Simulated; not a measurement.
In doubt: masses and optical values from hybrid runs of this build are listed as unsure (in some of the runs), which bears on the screening that GW takes from such a start.

Consider CrPbO4 (Crocoite).

```
Cr Pb O
1.0
     6.79000    0.00000    0.00000
     0.00000    7.43000    0.00000
    -5.25866    0.00000    6.95337
Cr Pb O
4 4 16
Cartesian
  0.4355 1.2247 5.5540
  -1.5335 4.9397 4.8761
  1.0958 6.2053 1.3994
  3.0649 2.4903 2.0773
  -2.8533 0.9965 5.4531
  1.7554 4.7115 4.9770
  4.3847 6.4335 1.5003
  -0.2240 2.7185 1.9764
  -0.6510 0.7025 6.6916
  -0.4470 4.4175 3.7385
  2.1824 6.7275 0.2618
  1.9783 3.0125 3.2149
  1.2014 2.5761 6.0872
  -2.2994 6.2911 4.3429
  0.3299 4.8539 0.8662
  3.8307 1.1389 2.6105
  -2.6789 3.8110 5.1836
  1.5809 7.5260 5.2465
  4.2102 3.6190 1.7698
  -0.0495 -0.0960 1.7069
  -0.4694 1.5643 4.2462
  -0.6286 5.2793 6.1838
  2.0008 5.8657 2.7071
  2.1599 2.1507 0.7696
```

Geometry: measured cell, ions relaxed with LDA. The runs that relaxed it are not among those shown. Spin-orbit coupling is left out unless a run names it. PAW set soft_2, made with PBE.

Gaps computed with an electronic-structure code without a self-energy: HSE06 2.76 eV, r2SCAN 1.98 eV and PBE0 3.46 eV.

What gap should G0W0 on HSE06 give (2×2×2 mesh, 427 empty bands, screening to 66 eV, default PAW files)?

About 3.77 eV: on its mesh the run moves the gap from 2.83 eV by +1.01 eV, and the mesh misses the edges by 0.07 eV. Among the scalar-relativistic levels given, PBE0 is nearest (−0.31 eV). Bands and cutoff are finite, so the gap is not at the basis limit. The miss can reach some tenths of an eV and take either sign; the mesh is an error of its own. The 2×2×2 mesh is coarse for this cell (its supercell is 14 Å along the shortest edge). The RPA ε∞ on it, from the HSE06 start, is 3.66, 3.87 and 4.71; such meshes misread the long-range screening, most where the gap is narrow. The runs have no spin polarisation. For a closed low-spin shell that is the natural state; where a d or f shell is open it is a constraint, and the gap is then not the crystal's own. With d states at the gap, one-shot GW leans hard on its start. The many-body steps are scalar-relativistic: spin-orbit coupling is not in them.

Wall times in the study that this comes from, which may hold more runs than are used here (CrPbO4, 24 atoms), all on 1 × NVIDIA GB200 (shared by up to 2 runs) with 24 threads of Arm Neoverse V2, shared host:

| run | level | k-mesh | cutoff | empty bands | screening cutoff | frequencies | wall time |
| --- | --- | --- | --- | --- | --- | --- | --- |
| SCF and bands | HSE06 | 4×2×2 | 420 eV | – | – | – | 25 s |
| SCF and bands | r2SCAN | 4×4×4 | 500 eV | – | – | – | 3.6 s |
| G0W0 | HSE06 | 2×2×2 | 420 eV | 427 | 66 eV | contour deformation | 39 s |
| SCF and bands | PBE0 | 4×2×2 | 420 eV | – | – | – | 25 s |

[Paths, hosts, dates, memory and timing lines, banners, echoed tables and standing remarks are left out of the program output.]

[Logs are printed without paths, hosts, clocks, repeated set-up lines and the standing remarks that a program may print on its own settings, such as how far it seeks lower states.]

[Runs of the session that timed out or met a known fault of the program may be left out.]

[Cells called generated may have been cut or substituted from an entry of the Crystallography Open Database or the Materials Project.]

[Hosts, paths, dates, database ids (printed as entryN), source tags and the programs' standing remarks are cut or masked in the printed files.]
